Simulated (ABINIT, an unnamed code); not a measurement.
# K2Se (Fm-3m): G0W0 with ABINIT, start to end, part 3 of 3

Aim: the G0W0 gap of K2Se (Fm-3m) on LDA, step by step.

ABINIT 10.8.3; LDA and many-body steps on it, plane waves. Known limits of the many-body steps: not at the basis limit; no spin-orbit coupling; coarse k mesh.

So far. Step 4 (Empty states on the mesh, 2×2×2 mesh, 82 bands): On this mesh the gap is 1.896 eV. Step 5 (Screening, 2×2×2 mesh, 76 bands, screening to 98 eV): Local fields lower ε∞ by 19 %. On a Γ-centred mesh this coarse the value itself is usually too large, while a short band sum pulls it down.

### Step 6. Self-energy, 2×2×2 mesh, 76 bands, screening to 98 eV

The self-energy is evaluated for the states that the input lists, and the levels follow from it, in one-shot runs by the linearised quasiparticle equation.

This step: G0W0 on LDA, plane waves, norm-conserving pseudopotentials.

File run.abi:

```
acell 3*1.0 Angstrom
rprim 
  -0.000000000000 3.838000000000 3.838000000000
  3.838000000000 -0.000000000000 3.838000000000
  3.838000000000 3.838000000000 -0.000000000000
ntypat 2
znucl 19 34
natom 3
typat 1 1 2
xred 
  0.250000000000 0.250000000000 0.250000000000
  0.750000000000 0.750000000000 0.750000000000
  0.000000000000 0.000000000000 0.000000000000
pp_dirpath "pseudos"
pseudos "K.upf, Se.upf"
ecut 48
ngkpt 2 2 2
nshiftk 1
shiftk 0 0 0
kptopt 1
chksymbreak 0
istwfk *1
occopt 1
irdwfk 1
optdriver 4
nband 76
gwcalctyp 0
ecutsigx 48
symsigma 1
nkptgw 2
kptgw 
  0.5000000000 0.5000000000 0.0000000000
  0.0000000000 0.0000000000 0.0000000000
bdgw 
  20 23
  19 24
ecuteps 3.6
irdscr 1
ppmodel 1
indata_prefix "in"
outdata_prefix "out"
tmpdata_prefix "tmp"
```

Run with:

```sh
$ OMP_NUM_THREADS=1 mpirun -n 4 abinit run.abi > log
```

Numbers of over 12 decimals in the logs are rounded to 6 here.

Log:

```text
.Version 10.8.3 of ABINIT. v10.8.2 released Aug 2026.

 Symmetries : space group Fm -3 m (#225); Bravais cF (face-center cubic)
[... echo of the input left out ...]
== DATASET  1 ==================================================================
-   mpi_nproc: 4, omp_nthreads: 1 (-1 if OMP is not activated)

--- !DatasetInfo
iteration_state: {dtset: 1, }
dimensions: {natom: 3, nkpt: 3, mband: 76, nsppol: 1, nspinor: 1, nspden: 1, mpw: 12150, }
cutoff_energies: {ecut:  48.0, pawecutdg:  -1.0, }
electrons: {nelect:   4.20000000E+01, charge:   0.00000000E+00, occopt:   1.00000000E+00, tsmear:   1.00000000E-02, }

 SIGMA: Calculation of the GW corrections

 Based on a program developped by R.W. Godby, V. Olevano, G. Onida, and L. Reining.
 Incorporated in ABINIT by V. Olevano, G.-M. Rignanese, and M. Torrent.
.Using double precision arithmetic ; gwpc =  8

[... cell and pseudopotentials left out ...]
--------------------------------------------------------------------------------

 ==== K-mesh for the wavefunctions ====
 Number of points in the irreducible wedge :     3
[... list of points left out ...]
 Together with 48 symmetry operations and time-reversal symmetry
 yields     8 points in the full Brillouin Zone.

 ==== Q-mesh for screening function ====
 Number of points in the irreducible wedge :     3
[... list of points left out ...]
 Together with 48 symmetry operations and time-reversal symmetry
 yields     8 points in the full Brillouin Zone.

 vcoul_init : cutoff-mode = AUXILIARY_FUNCTION
 q-points for optical limit:   1
     1)      0.000010    0.000020    0.000030
 setmesh: FFT mesh size selected  =    64x   64x   64
          total number of points  =       262144

 Number of electrons calculated from density =   42.0000; Expected =   42.0000
 average of density, n =  0.055044
 r_s =    1.6308
 omega_plasma =   22.6313 [eV]

 === KS Band Gaps ===
  >>>> For spin  1
   Minimum direct gap =   2.0370 [eV], located at k-point      :   0.0000  0.0000  0.0000
   Fundamental gap    =   1.8954 [eV], Top of valence bands at :   0.5000  0.5000  0.0000
                                       Bottom of conduction at :   0.0000  0.0000  0.0000
 SIGMA fundamental parameters:
 PLASMON POLE MODEL  1
 number of plane-waves for SigmaX                12039
 number of plane-waves for SigmaC and W            259
 number of plane-waves for wavefunctions         12039
 number of bands                                    76
 number of independent spin polarizations            1
 number of spinorial components                      1
 number of k-points in IBZ                           3
 number of q-points in IBZ                           3
 number of symmetry operations                      48
 number of k-points in BZ                            8
 number of q-points in BZ                            8
 number of frequencies for dSigma/dE                 9
 frequency step for dSigma/dE [eV]                0.25
 number of omega for Sigma on real axis              0
 max omega for Sigma on real axis  [eV]           0.00
 zcut for avoiding poles [eV]                     0.10

 EPSILON^-1 parameters (SCR file):
 dimension of the eps^-1 matrix on file            259
 dimension of the eps^-1 matrix used               259
 number of plane-waves for wavefunctions         12039
 number of bands                                    76
 number of q-points in IBZ                           3
 number of frequencies                               2
 number of real frequencies                          1
 number of imag frequencies                          1

 matrix elements of self-energy operator (all in [eV])

 Perturbative Calculation

--- !SelfEnergy_ee
iteration_state: {dtset: 1, }
kpoint     : [   0.500,    0.500,    0.000, ]
spin       : 1
KS_gap     :    3.186
QP_gap     :    4.212
Delta_QP_KS:    1.025
data: !SigmaeeData |
     Band     E0 <VxcDFT>   SigX SigC(E0)      Z dSigC/dE  Sig(E)    E-E0       E
       20   1.333 -12.865 -15.166   2.024   0.796  -0.257 -13.086  -0.221   1.112
       21   1.333 -12.865 -15.166   2.024   0.796  -0.257 -13.086  -0.221   1.112
       22   4.519  -6.138  -2.411  -2.768   0.839  -0.192  -5.333   0.804   5.323
       23   6.073  -8.433  -3.605  -2.968   0.831  -0.204  -6.888   1.546   7.618

--- !SelfEnergy_ee
iteration_state: {dtset: 1, }
kpoint     : [   0.000,    0.000,    0.000, ]
spin       : 1
KS_gap     :    2.037
QP_gap     :    3.172
Delta_QP_KS:    1.135
data: !SigmaeeData |
     Band     E0 <VxcDFT>   SigX SigC(E0)      Z dSigC/dE  Sig(E)    E-E0       E
       19   1.191 -12.522 -14.767   2.000   0.796  -0.256 -12.716  -0.195   0.997
       20   1.191 -12.522 -14.767   2.000   0.796  -0.256 -12.716  -0.195   0.997
       21   1.191 -12.522 -14.767   2.000   0.796  -0.256 -12.716  -0.195   0.997
       22   3.228  -7.106  -3.228  -2.754   0.837  -0.195  -6.165   0.941   4.169
       23   6.490  -8.961  -3.837  -2.932   0.830  -0.205  -7.142   1.819   8.308
       24   6.490  -8.961  -3.837  -2.932   0.830  -0.205  -7.142   1.819   8.308

== END DATASET(S) ==============================================================
================================================================================

 -outvars: echo values of variables after computation  --------
           etotal      0.0000000000E+00
            nband          76
             nkpt           3
          spgroup         225
 [... the other variables as echoed above ...]

 Calculation completed.
```

This step gave:

```yaml
g0w0_gap_on_the_points_computed: 3.057 eV
starting_gap_on_the_mesh: 1.896 eV
k_of_the_valence_top: 0.5, 0.5, 0
k_of_the_conduction_bottom: 0, 0, 0
z_at_the_valence_top: 0.796
z_at_the_conduction_bottom: 0.837
least_direct_g0w0_gap_on_the_computed_points: 3.172 eV
```

The gap on the mesh goes from 1.90 eV to 3.06 eV, a correction of +1.16 eV.

Limits: finite bands, cutoff and mesh; no spin-orbit coupling; coarse k mesh. v1 is the top filled band, c1 the lowest empty one. The levels before and after the correction (eV, zero at the valence-band top of each column):

|  | conduction bottom | valence top |
| --- | --- | --- |
| Kohn-Sham | 1.90 | 0.00 |
| G0W0 | 3.06 | 0.00 |

|  | level | energy (eV) |
| --- | --- | --- |
| Kohn-Sham | (0.5 0.5 0) v2-v1 | 0.000 |
| Kohn-Sham | (0.5 0.5 0) c1 | 3.187 |
| Kohn-Sham | (0.5 0.5 0) c2 | 4.740 |
| Kohn-Sham | Γ v3-v1 | -0.141 |
| Kohn-Sham | Γ c1 | 1.896 |
| Kohn-Sham | Γ c2-c3 | 5.157 |
| G0W0 | (0.5 0.5 0) v2-v1 | 0.000 |
| G0W0 | (0.5 0.5 0) c1 | 4.211 |
| G0W0 | (0.5 0.5 0) c2 | 6.506 |
| G0W0 | Γ v3-v1 | -0.115 |
| G0W0 | Γ c1 | 3.057 |
| G0W0 | Γ c2-c3 | 7.196 |

### Step 8. Results

```
LDA gap              : 1.90 eV, indirect
G0W0 gap on the mesh : 3.06 eV
GW settings          : 2×2×2 mesh, 76 bands, screening to 98 eV, Godby-Needs plasmon pole
known limits         : not at the basis limit; no spin-orbit coupling; coarse k mesh
```

**Reading.** G0W0 moves the gap on the mesh from 1.90 eV to 3.06 eV (+1.16 eV), with Z of 0.80 and 0.84 at the edges. Local fields lower the RPA ε∞ on this mesh from 5.56 to 4.53; a Γ-centred mesh this coarse tends to raise both, most where the direct gap is narrow, while a short band sum lowers them. Only 2 of the mesh's irreducible points were corrected, so a valley elsewhere could overtake. The dearest step here is «bands along the symmetry lines». Bands and cutoff are finite, so the gap is not at the basis limit. The miss can reach some tenths of an eV and take either sign; the mesh is an error of its own. In the G0W0 run levels were corrected at 2 k points alone, so a gap called «on the mesh» is the least over those, and an edge elsewhere would be missed. The 2×2×2 mesh is coarse for this cell, which bears on the long-range parts of exchange and screening. The many-body steps are scalar-relativistic: spin-orbit coupling is not in them.

[Paths, hosts, dates, memory and timing lines, banners, echoed tables and standing remarks are left out of the program output.]

[Logs are printed without paths, hosts, clocks, repeated set-up lines and the standing remarks that a program may print on its own settings, such as how far it seeks lower states.]

[Runs of the session that timed out or met a known fault of the program may be left out.]

[Hosts, paths, dates, database ids (printed as entryN), source tags and the programs' standing remarks are cut or masked in the printed files.]

[G0W0 gaps are taken among the corrected bands and points alone; a level outside them can change the order at an edge.]

[Where the unnamed code stands beside ABINIT at settings called matched, ABINIT's density can come from a denser mesh and the files from another edition; pairs whose starting gaps differed by over 0.03 eV were left out, so agreement reads better than it is.]
